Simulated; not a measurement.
# Calculated records

### Lattice dynamics of TlBr (Pm-3m)

It takes space group Pm-3m (No. 221, cubic). Conventional cell: a = 4.052 Å, b = 4.052 Å, c = 4.052 Å, α = 90.00°, β = 90.00°, γ = 90.00°. Tl has 8 Br at 3.51 Å nearest. Nearest to Br lie 8 Tl at 3.51 Å. Farther neighbours and most contacts between anions are not listed.

| Quantity | Value |
| --- | --- |
| method | DFT PBE, scalar-relativistic, plane waves, PAW; PAW set soft_1 |
| program | unnamed code |
| settings of one run | cutoff 420 eV, 12×12×12 k-mesh, 4×4×4 q-mesh, fixed occupations, PAW set soft 1 |
| cost | 7 runs, 7.8 min in all on 4 threads of Arm Neoverse V1, shared host (the runs of this entry) |
| notes | The program’s warnings: vibrations at or below zero. Spin-orbit coupling is left out, which can matter for the heavy elements here. With the macroscopic field of the longitudinal modes the top of the zone-centre spectrum lies at 99 cm⁻¹, against 18 cm⁻¹ without it. These are harmonic frequencies at zero temperature: anharmonic shifts, linewidths and thermal expansion are left out. |
| space group after relaxation (within 0.01 Å) | Pm-3m |
| volume per atom | 33.3 Å³ |
| gap on the k-mesh | 2.00 eV |
| highest optical mode at the zone centre (no LO-TO term) | 17.6 cm⁻¹ |
| top of the zone-centre spectrum with the field | 99.3 cm⁻¹ |
| lowest optical zone-centre mode | 17.6 cm⁻¹ |
| mean high-frequency dielectric constant | 5.69 |
| mean static dielectric constant | 181 |
| largest Born charge (third of the trace) | 2.06 e |
| lowest mode on the q mesh (acoustic modes at Γ apart) | -9.3 cm⁻¹ |
| highest frequency on the path or at a solved wavevector | 99.6 cm⁻¹ |
| imaginary modes on the 4×4×4 q mesh | one or more, weakly |

No mode is clearly imaginary at the 10 irreducible wavevectors solved, but the lowest, 9.3i cm⁻¹, is too near zero to call. Without the field, the optical modes at Γ form one degenerate level at 18 cm⁻¹.

[Hosts, paths, dates, database ids (printed as entryN), source tags and the programs' standing remarks are cut or masked in the printed files.]
